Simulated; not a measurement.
# The energy per atom of In2S3 (I4_1/amd)

A reference phase for chemical potentials: In2S3 (I4_1/amd).

Calculated with an electronic-structure code; plane-wave PAW DFT, PBEsol; relaxation of a reference phase for chemical potentials; PAW set soft_1.

**1. Starting point**

Symmetry: I4_1/amd, No. 141, tetragonal system. Conventional cell: a = 7.680 Å, b = 7.680 Å, c = 32.620 Å, α = 90.00°, β = 90.00°, γ = 90.00°. Nearest to In lie 4 S at 2.48 to 2.49 Å. Nearest to In lie 6 S at 2.56 to 2.71 Å. In has 6 S at 2.55 to 2.68 Å nearest. Nearest to S lie 4 In at 2.49 to 2.71 Å. Nearest to S lie 3 In at 2.55 to 2.56 Å. Nearest to S lie 4 In at 2.48 to 2.68 Å. Farther neighbours and most contacts between anions are not listed.

**2. Reference phase**

Cell and atoms are relaxed together, until forces and stress fall under their thresholds.

File pbesol/input.yaml:

```yaml
crystal:
  lattice:
    - [-3.8399985, 3.8399985, 16.3097661]
    - [3.8399985, -3.8399985, 16.3097661]
    - [3.8399985, 3.8399985, -16.3097661]
  atoms:
    - { symbol: In, position: [0.92049909, 0.42049909, 0.5] }
    - { symbol: In, position: [0.17049909, 0.17049909, 0.0] }
    - { symbol: In, position: [0.82950091, 0.82950091, 0.0] }
    - { symbol: In, position: [0.57950091, 0.07950091, 0.5] }
    - { symbol: In, position: [0.70710341, 0.9385897, 0.23148629] }
    - { symbol: In, position: [0.52438288, 0.29289659, 0.23148629] }
    - { symbol: In, position: [0.0614103, 0.29289659, 0.76851371] }
    - { symbol: In, position: [0.04289659, 0.77438288, 0.73148629] }
    - { symbol: In, position: [0.04289659, 0.3114103, 0.26851371] }
    - { symbol: In, position: [0.6885897, 0.95710341, 0.73148629] }
    - { symbol: In, position: [0.22561712, 0.95710341, 0.26851371] }
    - { symbol: In, position: [0.70710341, 0.47561712, 0.76851371] }
    - { symbol: In, position: [0.375, 0.625, 0.25] }
    - { symbol: In, position: [0.375, 0.625, 0.75] }
    - { symbol: In, position: [0.875, 0.625, 0.25] }
    - { symbol: In, position: [0.375, 0.125, 0.75] }
    - { symbol: S, position: [0.78803243, 0.05992718, 0.27189475] }
    - { symbol: S, position: [0.48386232, 0.21196757, 0.27189475] }
    - { symbol: S, position: [0.94007282, 0.21196757, 0.72810525] }
    - { symbol: S, position: [0.96196757, 0.73386232, 0.77189475] }
    - { symbol: S, position: [0.96196757, 0.19007282, 0.22810525] }
    - { symbol: S, position: [0.80992718, 0.03803243, 0.77189475] }
    - { symbol: S, position: [0.26613768, 0.03803243, 0.22810525] }
    - { symbol: S, position: [0.78803243, 0.51613768, 0.72810525] }
    - { symbol: S, position: [0.45298985, 0.71437982, 0.26138997] }
    - { symbol: S, position: [0.80840012, 0.54701015, 0.26138997] }
    - { symbol: S, position: [0.28562018, 0.54701015, 0.73861003] }
    - { symbol: S, position: [0.29701015, 0.05840012, 0.76138997] }
    - { symbol: S, position: [0.29701015, 0.53562018, 0.23861003] }
    - { symbol: S, position: [0.46437982, 0.70298985, 0.76138997] }
    - { symbol: S, position: [0.94159988, 0.70298985, 0.23861003] }
    - { symbol: S, position: [0.45298985, 0.19159988, 0.73861003] }
    - { symbol: S, position: [0.62567835, 0.38243321, 0.75675486] }
    - { symbol: S, position: [0.13243321, 0.87567835, 0.25675486] }
    - { symbol: S, position: [0.61892349, 0.87567835, 0.74324514] }
    - { symbol: S, position: [0.12432165, 0.38107651, 0.25675486] }
    - { symbol: S, position: [0.12432165, 0.86756679, 0.74324514] }
    - { symbol: S, position: [0.13107651, 0.37432165, 0.75675486] }
    - { symbol: S, position: [0.61756679, 0.37432165, 0.24324514] }
    - { symbol: S, position: [0.62567835, 0.86892349, 0.24324514] }
basis:
  ecutwfc: 420
  xc_grid: 2
hamiltonian:
  xc: pbesol
  pseudopotentials: { kind: paw, paw: { folder: soft_1 }, xc_functional: pbe }
kpoints:
  mp_grid: { grid: [5, 5, 5] }
scf:
  occupations: { method: fermi_dirac, width: 0.01 }
  max_iter: 150
output:
  forces: true
  stress: true
relax:
  f_tol: 0.01
  max_steps: 60
  cell: {}
checkpoint:
  write: "../pbesol.run"
  compress: false
  write_wavefunctions: false
  write_every: 100000
```

On the command line:

```bash
$ dft run input.yaml --threads 4 --pin off --max-ram 6594MiB --backend cpu --events-out ev --progress --plain --runs-dir out
```

Numbers of over 12 decimals in the logs are rounded to 6 here.

What it wrote:

```text
[... repeated set-up lines and file paths are left out, and long positions are rounded to six places ...]
basis.fft_grid_basis auto: the FFT boxes are laid along the combinations [[1, 0, 1], [0, 1, 1], [0, 0, 1]] of the cell's own vectors, 7.680, 7.680 and 17.190 Å long. The dense box has 54×54×120 points. [...]
Engine: dft, aarch64-unknown-linux-gnu
Pseudopotentials: kind: paw
Pseudopotential: In, paw, valence charge 13, recommended cutoff 420 eV (normal), soft_1/In.paw
Pseudopotential: S, paw, valence charge 6, recommended cutoff 420 eV (normal), soft_1/S.paw
Functional definition: PBEsol
  exchange = pbesol_x
  correlation = pbesol_c
Crystal: 40 atoms, lattice volume = 961.988 Å³
Basis set: ecut = 420 eV, 18731 PW (Γ), FFT grids on a1+a3, a2+a3, a3, exchange–correlation on 108×108×240 points (8 copies of the dense FFT grid, shifted against one another)
Bands: 216, of which v1, the nominal top of the filled ones, is band 176 counted from 1 (175 counted from 0)
Symmetry: 16 space group operations
Space group: I41/amd (ITA 141), of the structure as read, at distance tolerance 9.9e-5 Å
k-points: 18 of 125
Non-local potential: In, projectors of the file, l = 0: 2, l = 1: 2, l = 2: 2, l = 3: 1
Non-local potential: S, projectors of the file, l = 0: 2, l = 1: 2, l = 2: 1
PAW form: soft (Blöchl's): semilocal exchange-correlation on the pseudo side does not see the compensation charge
PAW frozen core: In, regenerated for the run's functional, and the local potential with it (the file was generated under x = pbe(κ = 0.804, μ = 0.219515), c = pbe(β = 0.066725))
PAW frozen core: S, regenerated for the run's functional, and the local potential with it (the file was generated under x = pbe(κ = 0.804, μ = 0.219515), c = pbe(β = 0.066725))
PAW one-centre angular grid: In, 590 points (default); XC on 64 Gauss nodes
PAW one-centre angular grid: S, 110 points (default); XC on 64 Gauss nodes
Initial density: superposition of atomic densities (chi_scale 0.1, normalization cell, long waves kept (reshape's long-wave potential 0.09 eV rms))
Initial wavefunctions: pseudopotential atomic-orbital guess
Functional: x = pbesol(κ = 0.804, μ = 0.123457), c = pbesol(β = 0.046)
SCF iter   1: F=—  HF=-109671.048386 eV  |F-HF|=—  |Δ(HF+E_count)|=         —  Δρ=3.09e-2  dr2=9.86e0  ethr=3.10e-3  ⟨swp⟩=7.1  Hψ=17741  notcnv=0  defer=271
preconditioner: auto → Resta (q_TF=auto, 2.307 Å⁻¹)  ε∞=3.8  [insulator: Δε(μ)=1.181 eV  Ē_g=13.329 eV  σ=0.010 eV  W_gap=1.00  n_scr=202 (ndim 8)  ℏωp=22.5 eV  f_vac=0.023  D(μ)=0.00/eV (n_scr^D=0)  ε∞_Penn≈3.8]
SCF iter   2: F=—  HF=-109668.831386 eV  |F-HF|=—  |Δ(HF+E_count)|=    2.22e0  Δρ=1.62e-2  dr2=2.26e0  ethr=2.80e-3  ⟨swp⟩=2.0  Hψ=4619  notcnv=0  defer=609
SCF iter   3: F=—  HF=-109668.335549 eV  |F-HF|=—  |Δ(HF+E_count)|=   4.96e-1  Δρ=2.66e-3  dr2=8.41e-2  ethr=6.42e-4  ⟨swp⟩=2.7  Hψ=4626  notcnv=0  defer=609
SCF iter   4: F=—  HF=-109668.344628 eV  |F-HF|=—  |Δ(HF+E_count)|=   9.08e-3  Δρ=7.69e-4  dr2=1.28e-2  ethr=2.39e-5  ⟨swp⟩=3.2  Hψ=5145  notcnv=0  defer=609
SCF iter   5: F=—  HF=-109668.348249 eV  |F-HF|=—  |Δ(HF+E_count)|=   3.62e-3  Δρ=3.36e-4  dr2=1.74e-3  ethr=3.64e-6  ⟨swp⟩=2.7  Hψ=6135  notcnv=0  defer=609
SCF iter   6: F=—  HF=-109668.350227 eV  |F-HF|=—  |Δ(HF+E_count)|=   1.98e-3  Δρ=1.38e-4  dr2=3.34e-4  ethr=4.94e-7  ⟨swp⟩=3.0  Hψ=8261  notcnv=0  defer=609
SCF iter   7: F=—  HF=-109668.350347 eV  |F-HF|=—  |Δ(HF+E_count)|=   1.20e-4  Δρ=3.75e-5  dr2=1.89e-5  ethr=9.49e-8  ⟨swp⟩=2.0  Hψ=5371  notcnv=0  defer=609
SCF iter   8: F=—  HF=-109668.349736 eV  |F-HF|=—  |Δ(HF+E_count)|=   6.10e-4  Δρ=1.53e-5  dr2=4.79e-6  ethr=5.38e-9  ⟨swp⟩=2.0  Hψ=7012  notcnv=0  defer=609
SCF iter   9: F=—  HF=-109668.349739 eV  |F-HF|=—  |Δ(HF+E_count)|=   2.66e-6  Δρ=5.60e-6  dr2=5.28e-7  ethr=1.36e-9  ⟨swp⟩=2.0  Hψ=6408  notcnv=0  defer=609
SCF iter  10: F=-109668.349739 eV  HF=-109668.349739 eV  |F-HF|=1.87e-8  |Δ(HF+E_count)|=   3.23e-7  Δρ=1.68e-6  dr2=5.43e-8  ethr=2.84e-11  ⟨swp⟩=5.0  Hψ=13336  notcnv=0
SCF 1 converged in 10 iterations: F = -109668.349739 eV  dr2 = 5.43e-8
  greatest PAW one-centre occupation: 0.986 electrons in one spin orbital (limit 2), on the In atom at site 11 (counted from 0), in its partial waves of l = 2
relax step   1: F+E_penalty+E_count = -109668.34973934 eV  Δ(F+E_penalty+E_count) = +0.000e0 eV  max|allowed force component| = 1.098e-1 eV/Å  Δτ_max = 0.0000 Å  P = -0.981 GPa  Ω = 961.988 Å³  (10 SCF iters, dr2 threshold 1.00e-7 eV, accepted)
[... the SCF cycles and remarks between the steps are left out from here to the last step ...]
relax step   2: F+E_penalty+E_count = -109668.34664299 eV  Δ(F+E_penalty+E_count) = +3.096e-3 eV  max|allowed force component| = 2.113e-1 eV/Å  Δτ_max = 0.0347 Å  P = +0.812 GPa  Ω = 935.035 Å³  energy of the carried Pulay correction = +3.490e-3 eV  (7 SCF iters, dr2 threshold 2.48e-6 eV, rejected (line search))
relax step   3: F+E_penalty+E_count = -109668.40258926 eV  Δ(F+E_penalty+E_count) = -5.285e-2 eV  max|allowed force component| = 8.576e-3 eV/Å  Δτ_max = 0.0099 Å  P = -0.075 GPa  Ω = 948.435 Å³  energy of the carried Pulay correction = +1.743e-3 eV  (10 SCF iters, accepted)
relax step   4: F+E_penalty+E_count = -109668.40325470 eV  Δ(F+E_penalty+E_count) = -6.654e-4 eV  max|allowed force component| = 4.533e-3 eV/Å  Δτ_max = 0.0023 Å  P = -0.000 GPa  Ω = 947.137 Å³  energy of the carried Pulay correction = +1.911e-3 eV  (5 SCF iters, dr2 threshold 2.04e-8 eV, accepted)
Initial wavefunctions: pseudopotential atomic-orbital guess (no wavefunctions were taken with the density)
iter 1 solved again at ethr=2.45e-7 eV; its pass at ethr=3.10e-3 eV (dr2=8.63e-4 eV) is discarded
SCF iter   1: F=—  HF=-109668.402085 eV  |F-HF|=—  |Δ(HF+E_count)|=         —  Δρ=1.69e-5  dr2=5.66e-7  ethr=2.45e-7  ⟨swp⟩=13.8  Hψ=35285  notcnv=0  defer=11
eigensolver tolerance schedule: the retry pair's looser diagonalisation over-reported the residual by 1522.60 of it (diagonalisation noise at 0.14 of the residual, at the tolerance the schedule requests for it); [...]
SCF iter   2: F=—  HF=-109668.401337 eV  |F-HF|=—  |Δ(HF+E_count)|=   7.48e-4  Δρ=8.58e-6  dr2=1.67e-7  ethr=1.61e-10  ⟨swp⟩=4.2  Hψ=10935  notcnv=0  defer=10
SCF iter   3: F=—  HF=-109668.401338 eV  |F-HF|=—  |Δ(HF+E_count)|=   1.36e-7  Δρ=2.88e-6  dr2=2.23e-8  ethr=4.76e-11  ⟨swp⟩=2.9  Hψ=6620  notcnv=0  defer=9
SCF iter   4: F=—  HF=-109668.401338 eV  |F-HF|=—  |Δ(HF+E_count)|=   1.81e-8  Δρ=4.67e-7  dr2=1.92e-9  ethr=6.33e-12  ⟨swp⟩=2.0  Hψ=4862  notcnv=0  defer=9
SCF iter   5: F=-109668.401338 eV  HF=-109668.401338 eV  |F-HF|=1.75e-10  |Δ(HF+E_count)|=  2.76e-10  Δρ=1.44e-7  dr2=3.25e-10  ethr=1.00e-12  ⟨swp⟩=5.0  Hψ=14111  notcnv=0
SCF 5 converged in 5 iterations: F = -109668.401338 eV  dr2 = 3.25e-10
relax step   5: F+E_penalty+E_count = -109668.40133752 eV  Δ(F+E_penalty+E_count) = +1.917e-3 eV  max|allowed force component| = 4.534e-3 eV/Å  Δτ_max = 0.0000 Å  P = -0.001 GPa  Ω = 947.137 Å³  stress off target by 2.60e-2 GPa  SCF on the basis re-selected at this cell (its energy is not comparable with the rows above)  (5 SCF iters)
basis re-selected at this cell: Δ(F+E_penalty+E_count) = +1.917e-3 eV, ΔP = -0.000 GPa vs the last step (what re-selecting the basis moved, of the pressure what is left beyond the Pulay correction that the steps carried, after the strain that the cell walked [...]
SCF converged after 5 iterations
Free energy (F): -109668.401338 eV
Harris-Foulkes:  -109668.401338 eV  (|F-HF|=1.75e-10)
Internal energy: -109668.401338 eV  (E = F + TS)
E sigma→0 (E₀):  -109668.401338 eV
Fermi energy:    6.580729 eV
--- Per-component energies (eV) ---
  E_band       = -969.905457
  E_kinetic    = 6038.177672
  E_local      = -25095.424565  (includes V_loc(G=0)·N_el)
  E_nonlocal   = 6106.051977
  E_hartree    = 10046.473541
  E_xc         = -4360.851912
  E_vxc        = -3395.088266  (∫ρ·V_xc dr)
  E_paw        = -80457.918852  (= ΣΔE_a)
  E_vpaw       = -4716.571166  (= ΣTr[D̂ρ^β])
  E_aug_tail   = 0.002205  (compensation charges beyond the density's cutoff)
  E_ewald      = -21950.172644
  E_core_change = 5.261241  (= ΣΔE_core)
  E_smearing   = -0.000000  (= −TS)
  E_closure    = 0.000000  (closes the sum)
  Σ components = -109668.401338   (vs F -109668.401338, Δ=0.00e0)
--- Forces (eV/Å), atoms counted from 1 ---
  atom   1  In    -0.00000000    -0.00000000    -0.00198923
  atom   2  In     0.00000000     0.00000000    -0.00198923
  atom   3  In     0.00000000     0.00000000     0.00198923
  atom   4  In     0.00000000    -0.00000000     0.00198923
  atom   5  In    -0.00042715    -0.00000000     0.00453423
  atom   6  In    -0.00000000    -0.00042715    -0.00453423
  atom   7  In     0.00000000     0.00042715    -0.00453423
  atom   8  In    -0.00042715     0.00000000    -0.00453423
  atom   9  In     0.00042715     0.00000000    -0.00453423
  atom  10  In     0.00000000    -0.00042715     0.00453423
  atom  11  In     0.00000000     0.00042715     0.00453423
  atom  12  In     0.00042715     0.00000000     0.00453423
  atom  13  In     0.00000000     0.00000000     0.00000000
  atom  14  In     0.00000000     0.00000000    -0.00000000
  atom  15  In     0.00000000    -0.00000000     0.00000000
  atom  16  In     0.00000000     0.00000000     0.00000000
  atom  17  S     -0.00408443     0.00000000     0.00037784
  atom  18  S     -0.00000000    -0.00408443    -0.00037784
  atom  19  S     -0.00000000     0.00408443    -0.00037784
  atom  20  S     -0.00408443     0.00000000    -0.00037784
  atom  21  S      0.00408443     0.00000000    -0.00037784
  atom  22  S      0.00000000    -0.00408443     0.00037784
  atom  23  S      0.00000000     0.00408443     0.00037784
  atom  24  S      0.00408443     0.00000000     0.00037784
  atom  25  S      0.00036928     0.00000000     0.00109368
  atom  26  S      0.00000000     0.00036928    -0.00109368
  atom  27  S     -0.00000000    -0.00036928    -0.00109368
  atom  28  S      0.00036928     0.00000000    -0.00109368
  atom  29  S     -0.00036928     0.00000000    -0.00109368
  atom  30  S      0.00000000     0.00036928     0.00109368
  atom  31  S      0.00000000    -0.00036928     0.00109368
  atom  32  S     -0.00036928     0.00000000     0.00109368
  atom  33  S     -0.00364725     0.00000000    -0.00251572
  atom  34  S     -0.00000000    -0.00364725    -0.00251572
  atom  35  S      0.00000000     0.00364725    -0.00251572
  atom  36  S     -0.00364725    -0.00000000     0.00251572
  atom  37  S      0.00364725     0.00000000     0.00251572
  atom  38  S      0.00000000    -0.00364725     0.00251572
  atom  39  S      0.00000000     0.00364725     0.00251572
  atom  40  S      0.00364725     0.00000000    -0.00251572
  max |Σ_I F_I| component: 2.60e-18 eV/Å
--- Stress (GPa, compression-positive) ---
       -0.014438       0.000000       0.000000
        0.000000      -0.014438       0.000000
       -0.000000       0.000000       0.026030
  P = ⅓ Tr σ = -0.0009 GPa (-0.009 kbar)
--- Relaxed structure (4 steps of the walk, 3 accepted, 1 SCFs on fresh bases) ---
  F+E_penalty+E_count = -109668.40133752 eV   max|allowed force component| = 4.534e-3 eV/Å   (the final SCF, on the basis selected at the relaxed cell)
  cell:  # Å, volume = 947.1374 Å³
    - [-3.817331, 3.817331, 16.249254]
    - [3.817331, -3.817331, 16.249254]
    - [3.817331, 3.817331, -16.249254]
  atoms:
    - { symbol: In, position: [0.920548, 0.420548, 0.5] }
    - { symbol: In, position: [0.170548, 0.170548, 0] }
    - { symbol: In, position: [0.829452, 0.829452, 0] }
    - { symbol: In, position: [0.579452, 0.079452, 0.5] }
    - { symbol: In, position: [0.707139, 0.938437, 0.231298] }
    - { symbol: In, position: [0.524158, 0.292861, 0.231298] }
    - { symbol: In, position: [0.061563, 0.292861, 0.768702] }
    - { symbol: In, position: [0.042861, 0.774158, 0.731298] }
    - { symbol: In, position: [0.042861, 0.311563, 0.268702] }
    - { symbol: In, position: [0.688437, 0.957139, 0.731298] }
    - { symbol: In, position: [0.225842, 0.957139, 0.268702] }
    - { symbol: In, position: [0.707139, 0.475842, 0.768702] }
    - { symbol: In, position: [0.375, 0.625, 0.25] }
    - { symbol: In, position: [0.375, 0.625, 0.75] }
    - { symbol: In, position: [0.875000, 0.625000, 0.25] }
    - { symbol: In, position: [0.375, 0.125000, 0.75] }
    - { symbol: S, position: [0.787831, 0.060815, 0.272984] }
    - { symbol: S, position: [0.485153, 0.212169, 0.272984] }
    - { symbol: S, position: [0.939185, 0.212169, 0.727016] }
    - { symbol: S, position: [0.962169, 0.735153, 0.772984] }
    - { symbol: S, position: [0.962169, 0.189185, 0.227016] }
    - { symbol: S, position: [0.810815, 0.037831, 0.772984] }
    - { symbol: S, position: [0.264847, 0.037831, 0.227016] }
    - { symbol: S, position: [0.787831, 0.514847, 0.727016] }
    - { symbol: S, position: [0.453039, 0.712914, 0.259875] }
    - { symbol: S, position: [0.806836, 0.546961, 0.259875] }
    - { symbol: S, position: [0.287086, 0.546961, 0.740125] }
    - { symbol: S, position: [0.296961, 0.056836, 0.759875] }
    - { symbol: S, position: [0.296961, 0.537086, 0.240125] }
    - { symbol: S, position: [0.462914, 0.703039, 0.759875] }
    - { symbol: S, position: [0.943164, 0.703039, 0.240125] }
    - { symbol: S, position: [0.453039, 0.193164, 0.740125] }
    - { symbol: S, position: [0.625875, 0.383075, 0.757201] }
    - { symbol: S, position: [0.133075, 0.875875, 0.257201] }
    - { symbol: S, position: [0.618674, 0.875875, 0.742799] }
    - { symbol: S, position: [0.124125, 0.381326, 0.257201] }
    - { symbol: S, position: [0.124125, 0.866925, 0.742799] }
    - { symbol: S, position: [0.131326, 0.374125, 0.757201] }
    - { symbol: S, position: [0.616925, 0.374125, 0.242799] }
    - { symbol: S, position: [0.625875, 0.868674, 0.242799] }
```

Wall time 13 min (4 threads of Arm Neoverse N1, shared host); peak memory 5.1 GiB; 44 min of CPU time.

The steps of the relaxation:

| step | energy less that of the first step (eV) | largest force component (eV/Å) | pressure (GPa) | volume (Å³) |
| --- | --- | --- | --- | --- |
| 1 | 0.0000 | 0.1098 | -0.98 | 961.99 |
| 2 | 0.0031 | 0.2113 | 0.81 | 935.04 |
| 3 | -0.0529 | 0.0086 | -0.08 | 948.43 |
| 4 | -0.0535 | 0.0045 | 0.00 | 947.14 |
| 5* | -0.0516 | 0.0045 | 0.00 | 947.14 |

Relaxation steps marked * repeat the geometry before them on a plane-wave basis chosen anew for their cell, so energy and pressure can jump there. Relaxation step 2 was tried and not accepted.

Forces are held to the 16 operations that the run works with; a distortion that breaks them can't arise in this run.

| conventional cell, symmetrised | before | after | change |
| --- | --- | --- | --- |
| a (Å) | 7.680 | 7.635 | -0.6 % |
| b (Å) | 7.680 | 7.635 | -0.6 % |
| c (Å) | 32.620 | 32.499 | -0.4 % |
| volume (Å³/atom) | 24.05 | 23.68 | -1.5 % |

The atoms that moved most (Å, as changes of fractional coordinates times the final cell):

| atom | dx | dy | dz | length |
| --- | --- | --- | --- | --- |
| S32 | 0.012 | 0.000 | 0.002 | 0.012 |
| S25 | -0.012 | 0.000 | 0.002 | 0.012 |
| S29 | 0.012 | 0.000 | -0.002 | 0.012 |
| S28 | -0.012 | 0.000 | -0.002 | 0.012 |
| S27 | 0.000 | 0.012 | -0.002 | 0.012 |
| S31 | 0.000 | 0.012 | 0.002 | 0.012 |
| S26 | 0.000 | -0.012 | -0.002 | 0.012 |
| S30 | 0.000 | -0.012 | 0.002 | 0.012 |

Final coordinates:

```xyz
40
Lattice="-3.8173 3.8173 16.2493 3.8173 -3.8173 16.2493 3.8173 3.8173 -16.2493" Properties=species:S:1:pos:R:3 pbc="T T T"
In    0.0000    3.8173   13.6672
In    0.0000    0.0000    5.5425
In    0.0000    0.0000   26.9560
In    0.0000    3.8173    2.5821
In    1.7659    0.0000   22.9810
In    0.0000    1.7659    9.5175
In    3.8173    2.0515   -6.7317
In    5.5832    0.0000    1.3929
In    2.0515    0.0000    1.3929
In    3.8173    1.7659   14.8563
In    3.8173   -1.7659   14.8563
In    2.0515    3.8173    6.7317
In    1.9087    0.0000   12.1869
In    3.8173    1.9087    4.0623
In    0.0000    1.9087   20.3116
In    1.9087    3.8173   -4.0623
S    -1.7332    3.8173    9.3541
S     0.0000    2.0841    6.8952
S     0.0000    5.5505    6.8952
S     2.0841    3.8173   15.0198
S    -2.0841    3.8173   15.0198
S     0.0000    5.9015    1.2295
S     0.0000    1.7332    1.2295
S     1.7332    3.8173    9.3541
S     1.9841    0.0000   14.7231
S     0.0000    1.9841   17.7754
S     3.8173    1.8333    1.5262
S     1.9841    3.8173   -6.5985
S     1.8333    0.0000    9.6508
S     3.8173    1.9841    6.5985
S     0.0000    1.8333   22.8477
S     1.8333    3.8173   -1.5262
S     1.9636    3.8173    4.0907
S     3.8173   -1.8537   12.2154
S     3.8173    1.8537   12.2154
S     1.9636    0.0000    4.0339
S     5.6710    0.0000    4.0339
S     3.8173    1.9636   -4.0907
S     0.0000    1.8537   12.1585
S     1.8537    0.0000   20.3400
```

Numbers from this step:

- energy per atom on the program's zero: -2741.7100 eV

The relaxation ends with a largest force component of 0.0045 eV/Å and a pressure of 0.00 GPa.

**3. Outcome**

| Property | Result |
| --- | --- |
| formation energy from In (body-centred tetragonal) and S (Pnnm) | -0.594 eV/atom |
| volume per atom, start and end | 24.05 and 23.68 Å³ |
| cell vectors at the end, lengths | 17.123, 17.123, 17.123 Å |

In words: The cell shrank by 1.5 % in volume. First to last step the energy falls by 0.052 eV, across changes of basis; the largest move, 0.012 Å, is that of S32 and 7 other atoms alike. The energy per atom is on the program's own zero and has a meaning only in differences between runs alike.

[Logs are printed without paths, hosts, clocks, repeated set-up lines and the standing remarks that a program may print on its own settings, such as how far it seeks lower states.]

[Elemental Th, Pa, Ac and Ra were run at their measured lattice, without relaxation.]

[Hosts, paths, dates, database ids (printed as entryN), source tags and the programs' standing remarks are cut or masked in the printed files.]
